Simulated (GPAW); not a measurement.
## Optical response of ZnSe (Stilleite)

Aim: the dielectric function of ZnSe (Stilleite), and the optical constants that follow from it.

Calculated with GPAW 26.7.0; DFT, PBE, plane-wave PAW (GPAW data sets), scalar-relativistic, RPA, optical limit.

## (1) The structure

The structure is cubic, space group F-43m (No. 216). Conventional cell: a = 5.668 Å, b = 5.668 Å, c = 5.668 Å, α = 90.00°, β = 90.00°, γ = 90.00°. Nearest to Se lie 4 Zn at 2.45 Å. Nearest to Zn lie 4 Se at 2.45 Å. Farther neighbours and most contacts between anions are not listed.

Structure file:

```cif
data_structure
_symmetry_space_group_name_H-M 'F-43m'
_symmetry_Int_Tables_number 216
_cell_length_a 5.6676
_cell_length_b 5.6676
_cell_length_c 5.6676
_cell_angle_alpha 90.000
_cell_angle_beta 90.000
_cell_angle_gamma 90.000
_cell_volume 182.05
loop_
_atom_site_label
_atom_site_type_symbol
_atom_site_symmetry_multiplicity
_atom_site_Wyckoff_symbol
_atom_site_fract_x
_atom_site_fract_y
_atom_site_fract_z
_atom_site_occupancy
Se1 Se 4 c 0.25000 0.25000 0.25000 1
Zn1 Zn 4 a 0.00000 0.00000 0.00000 1
```

## (2) Dielectric function, RPA

Local fields let the induced charge screen the field inside the cell, which as a rule lowers ε, most along directions where the density is uneven.

Contents of df.py:

```python
from gpaw.response.df import DielectricFunction

df = DielectricFunction('full.gpw', frequencies={'type': 'nonlinear', 'domega0': 0.03, 'omega2': 8},
                        ecut=50,
                        eta=0.12,
                        nbands=36,
                        txt='df.txt')
for direction in ['x']:
    df.get_dielectric_function(xc='RPA', direction=direction, filename=f'df_{direction}.csv')
```

Started as:

```console
$ OMP_NUM_THREADS=1 python df.py
```

Numbers of over 12 decimals in the logs are rounded to 6 here.

The program printed:

```text
Using integrator: PointIntegrator
NonLinearFrequencyDescriptor(from 0.000 to 53.489 eV, 474 points)
Nonperiodic BCs:  [False False False]
Using integrator: PointIntegrator
NonLinearFrequencyDescriptor(from 0.000 to 53.489 eV, 474 points)
Nonperiodic BCs:  [False False False]

Calculating chi0 body with:
    Ground state adapter containing:
    Number of spins: 1
    Number of kpoints: 1331
    Number of irreducible kpoints: 56
    Number of completely occupied states: 9
    Number of partially occupied states: 9

    Linear response parametrization:
    q_c: [0.0, 0.0, 0.0]
    Number of frequency points: 474
    Planewave cutoff: 50.0
    Number of bands: 36
    Number of planewaves: 27
    Broadening (eta): 0.12

Integrating chi0 body.

Symmetries of q_c:
    Direct symmetries (Uq -> q): 24
    Indirect symmetries (TUq -> q): 24
In total 48 allowed symmetries.

56 groups of equivalent kpoints. 95.792637% reduction.

Integral kind: spectral function

Calculating chi0 optical extensions with:
    Ground state adapter containing:
    Number of spins: 1
    Number of kpoints: 1331
    Number of irreducible kpoints: 56
    Number of completely occupied states: 9
    Number of partially occupied states: 9

    Linear response parametrization:
    Number of frequency points: 474
    Planewave cutoff: 50.0
    Number of bands: 36
    Number of planewaves: 27
    Broadening (eta): 0.12
Integrating chi0 head and wings.

Symmetries of q_c:
    Direct symmetries (Uq -> q): 24
    Indirect symmetries (TUq -> q): 24
In total 48 allowed symmetries.

56 groups of equivalent kpoints. 95.792637% reduction.

Integral kind: spectral function wings
```

It took 12 s on 1 thread of Arm Neoverse V1, shared host; peak memory 0.24 GiB.

This step gave:

| Item | Value |
| --- | --- |
| electronic dielectric constant ε∞, mean over x, y and z (by symmetry where fewer were run) | 6.992 |
| main peak of Im epsilon, first axis | 5.366 eV |

Some rows of df_x.csv (energy; Re and Im without local fields; Re and Im with them):

```text
0.000000, 7.710922, 0.000000, 6.992302, -0.000000
0.429336, 7.804257, 0.055859, 7.081447, 0.053546
0.878195, 8.184276, 0.186974, 7.448909, 0.183143
1.347938, 7.834279, 1.347660, 7.054309, 1.363450
1.840057, 9.297894, 0.875142, 8.471501, 0.863289
2.356191, 9.038654, 1.381424, 8.099013, 1.358654
2.898142, 9.974181, 2.935362, 8.868438, 2.835402
3.467895, 6.907148, 6.519706, 5.794453, 6.323383
4.067647, 6.288974, 8.835093, 5.280928, 8.343067
4.699832, 9.045161, 7.205638, 7.006528, 6.143592
5.367152, 4.968414, 15.191439, 4.758169, 11.884932
6.072622, -3.603910, 10.721534, -2.527483, 9.649482
6.819608, 1.903629, 6.554370, 1.118804, 4.206642
7.611886, -3.548988, 7.216110, -1.300260, 6.447492
8.453705, -3.105608, 3.841029, -1.918011, 3.848383
9.349861, -1.570727, 2.508266, -1.062692, 2.252098
10.305790, -1.814314, 2.210914, -0.979379, 2.256316
11.327680, -1.106925, 1.304170, -0.741545, 1.374457
12.422601, -0.898408, 0.914702, -0.671188, 1.085126
13.598673, -0.494981, 0.753555, -0.323153, 0.781928
```

The Im ε, E ∥ x has structure finer than the step of the table below, so its rows give means over 0.5 eV, whole bins alone (the curve runs from 0 to 14.0 eV). Peaks (eV: height): 2.06: 2.88, 3.38: 7.97, 4.02: 8.63, 5.37: 11.9, 7.55: 6.54.

Values under the direct gap are tails of Lorentzian lines. Im ε, E ∥ x against photon energy; means over each step:

| photon energy (eV) | Im ε, E ∥ x |
| --- | --- |
| 0.5 | 0.0688 |
| 1.0 | 0.431 |
| 1.5 | 0.834 |
| 2.0 | 1.72 |
| 2.5 | 1.85 |
| 3.0 | 3.04 |
| 3.5 | 5.70 |
| 4.0 | 7.08 |
| 4.5 | 5.49 |
| 5.0 | 7.51 |
| 5.5 | 10.7 |
| 6.0 | 9.39 |
| 6.5 | 4.62 |
| 7.0 | 5.44 |
| 7.5 | 5.86 |
| 8.0 | 4.32 |
| 8.5 | 3.69 |
| 9.0 | 2.84 |
| 9.5 | 2.36 |
| 10.0 | 2.02 |
| 10.5 | 1.99 |
| 11.0 | 1.52 |
| 11.5 | 1.34 |
| 12.0 | 1.45 |
| 12.5 | 1.08 |
| 13.0 | 0.954 |
| 13.5 | 0.814 |

Re ε, E ∥ x against photon energy:

photon energy (eV), Re ε, E ∥ x and a bar from the least value:
```
      0.0        7.0 #########################
      0.5        7.1 #########################
      1.0        7.7 ##########################
      1.5        7.1 #########################
      2.0        8.7 ##############################
      2.5        8.3 ############################
      3.0        8.9 ##############################
      3.5        5.8 #####################
      4.0        6.9 ########################
      4.5        6.1 ######################
      5.0        6.0 ######################
      5.5        3.1 ##############
      6.0       -1.0 ###
      6.5       -0.8 ###
      7.0        1.1 ########
      7.5        0.0 #####
      8.0       -1.8 
      8.5       -1.9 
      9.0       -1.7 
      9.5       -1.1 ##
     10.0       -0.8 ###
     10.5       -1.0 ##
     11.0       -0.8 ###
     11.5       -0.6 ####
     12.0       -0.7 ###
     12.5       -0.6 ####
     13.0       -0.4 ####
     13.5       -0.4 ####
```

The refractive index n and extinction k by photon energy:

```csv
photon energy (eV),n,k
0.0,2.64,0
0.5,2.67,0.0122
1.0,2.77,0.0531
1.5,2.68,0.115
2.0,2.98,0.392
2.5,2.91,0.327
3.0,3.02,0.463
3.5,2.62,1.04
4.0,2.99,1.43
4.5,2.66,0.993
5.0,2.79,1.31
5.5,2.61,1.93
6.0,2.20,2.41
6.5,1.33,1.61
7.0,1.90,1.57
7.5,1.76,1.77
8.0,1.20,1.81
8.5,1.04,1.73
9.0,0.905,1.60
9.5,0.918,1.40
10.0,0.813,1.20
10.5,0.750,1.25
11.0,0.663,1.13
11.5,0.638,1.02
12.0,0.695,1.08
12.5,0.555,0.964
13.0,0.542,0.851
13.5,0.482,0.789
```

The Im ε, E ∥ x has structure finer than the step of the table below, so its rows give means over 0.25 eV, whole bins alone (the curve runs from 0 to 14.0 eV). Peaks (eV: height): without local fields 3.385: 8.33, 4.024: 9.25, 5.367: 15.2, 7.041: 9.09; with local fields 2.058: 2.88, 3.385: 7.97, 4.024: 8.63, 5.367: 11.9, 7.554: 6.54.

Values under the direct gap are tails of Lorentzian lines. Im ε, E ∥ x against photon energy; means over each step:

| photon energy (eV) | without local fields | with local fields |
| --- | --- | --- |
| 0.25 | 0.0307 | 0.0293 |
| 0.50 | 0.0686 | 0.0660 |
| 0.75 | 0.132 | 0.128 |
| 1.00 | 0.327 | 0.324 |
| 1.25 | 1.16 | 1.17 |
| 1.50 | 0.697 | 0.696 |
| 1.75 | 0.673 | 0.662 |
| 2.00 | 2.14 | 2.14 |
| 2.25 | 1.57 | 1.57 |
| 2.50 | 1.88 | 1.84 |
| 2.75 | 2.53 | 2.46 |
| 3.00 | 2.97 | 2.85 |
| 3.25 | 5.67 | 5.34 |
| 3.50 | 5.98 | 5.74 |
| 3.75 | 5.73 | 5.26 |
| 4.00 | 8.61 | 7.99 |
| 4.25 | 6.22 | 5.88 |
| 4.50 | 5.88 | 5.29 |
| 4.75 | 7.74 | 6.56 |
| 5.00 | 9.09 | 7.38 |
| 5.25 | 12.6 | 9.53 |
| 5.50 | 13.4 | 10.6 |
| 5.75 | 12.8 | 10.5 |
| 6.00 | 11.7 | 10.0 |
| 6.25 | 7.20 | 6.46 |
| 6.50 | 5.63 | 4.41 |
| 6.75 | 6.10 | 4.16 |
| 7.00 | 8.70 | 5.77 |
| 7.25 | 7.56 | 5.73 |
| 7.50 | 7.65 | 6.09 |
| 7.75 | 5.81 | 5.35 |
| 8.00 | 4.70 | 4.29 |
| 8.25 | 4.49 | 3.98 |
| 8.50 | 3.72 | 3.66 |
| 8.75 | 3.31 | 3.27 |
| 9.00 | 2.75 | 2.86 |
| 9.25 | 2.40 | 2.31 |
| 9.50 | 2.60 | 2.47 |
| 9.75 | 2.11 | 2.09 |
| 10.00 | 2.22 | 1.96 |
| 10.25 | 2.29 | 2.20 |
| 10.50 | 1.84 | 1.93 |
| 10.75 | 1.60 | 1.77 |
| 11.00 | 1.42 | 1.49 |
| 11.25 | 1.34 | 1.41 |
| 11.50 | 1.29 | 1.31 |
| 11.75 | 1.45 | 1.44 |
| 12.00 | 1.29 | 1.49 |
| 12.25 | 1.03 | 1.24 |
| 12.50 | 0.912 | 1.07 |
| 12.75 | 0.868 | 0.990 |
| 13.00 | 0.871 | 0.941 |
| 13.25 | 0.825 | 0.929 |
| 13.50 | 0.729 | 0.782 |
| 13.75 | 0.743 | 0.811 |

Values under the direct gap are tails of Lorentzian lines. Table of loss function −Im 1/ε at q → 0, E ∥ x by energy loss; read off at these points:

energy loss (eV), loss function −Im 1/ε at q → 0, E ∥ x and a bar:
```
    0.000       0.00 
    0.250       0.00 
    0.500       0.00 
    0.750       0.00 
    1.000       0.01 
    1.250       0.02 #
    1.500       0.01 
    1.750       0.01 
    2.000       0.03 #
    2.250       0.02 #
    2.500       0.03 #
    2.750       0.03 #
    3.000       0.03 #
    3.250       0.04 #
    3.500       0.09 ##
    3.750       0.05 #
    4.000       0.07 ##
    4.250       0.11 ###
    4.500       0.08 ##
    4.750       0.07 ##
    5.000       0.08 ##
    5.250       0.07 ##
    5.500       0.09 ##
    5.750       0.09 ###
    6.000       0.09 ###
    6.250       0.13 ####
    6.500       0.22 ######
    6.710       0.25 #######
    6.750       0.25 #######
    7.000       0.16 ####
    7.250       0.17 #####
    7.500       0.16 ####
    7.750       0.17 #####
    8.000       0.19 #####
    8.250       0.23 ######
    8.500       0.22 ######
    8.750       0.25 #######
    9.000       0.26 #######
    9.250       0.32 #########
    9.500       0.33 #########
    9.750       0.34 #########
   10.000       0.44 ############
   10.250       0.39 ###########
   10.500       0.41 ###########
   10.750       0.40 ###########
   11.000       0.51 ##############
   11.250       0.55 ###############
   11.500       0.62 #################
   11.633       0.68 ###################
   11.750       0.64 ##################
   12.000       0.55 ###############
   12.250       0.59 ################
   12.500       0.70 ###################
   12.750       0.76 #####################
   13.000       0.89 ########################
   13.250       0.81 ######################
   13.500       1.04 #############################
   13.599       1.09 ##############################
   13.750       1.03 ############################
```

From ε follow the optical constants at some laser and lamp lines:

```csv
wavelength (nm),n,k,R (%),1/α
1550,2.71,0.027,21.3,4.6 µm
800,2.71,0.099,21.3,644 nm
532,2.83,0.231,23.1,184 nm
450,2.95,0.414,25.2,87 nm
405,3.09,0.455,27.0,71 nm
365,3.04,1.286,32.4,23 nm
308,2.91,1.481,33.4,17 nm
```

Below the direct gap, k and the depth come from the tails of the Lorentzian lines, not from transitions.

Rows near the edge hang on the gap, which this functional as a rule makes too small, and phonon-assisted absorption is left out.

## (3) Summary of results

```
electronic dielectric constant ε∞, mean over x, y and z (by symmetry where fewer were run) (RPA) : 6.99
main peak of Im epsilon, first axis                                                              : 5.37 eV
```

What this shows: At this level (PBE, RPA) ZnSe has ε∞ = 6.99 and n = 2.71 at 1550 nm, and Im ε peaks at 5.4 eV. Local fields change the static value along x from 7.71 to 6.99 (-9 %). Distinct maxima of Im ε, read by a parabola through the highest points, lie at 4.02 eV (8.6), 5.37 eV (12), 5.68 eV (11) and 5.98 eV (11). Excitons and phonon-assisted transitions are missing; PBE gaps are as a rule too small, which pulls the onset down and ε∞ up. The sum runs over mesh points, so small or evenly spaced maxima can still be ripples of the mesh. In this version of GPAW the matrix elements of the optical limit are incomplete, which can lower ε − 1 by up to a tenth where first-row anions or d states rule, and shift it by more in d metals.

[Machine, clock and banner lines and Python warnings are left out of the logs.]

[Logs are printed without paths, hosts, clocks, repeated set-up lines and the standing remarks that a program may print on its own settings, such as how far it seeks lower states.]

[Hosts, paths, dates, database ids (printed as entryN), source tags and the programs' standing remarks are cut or masked in the printed files.]
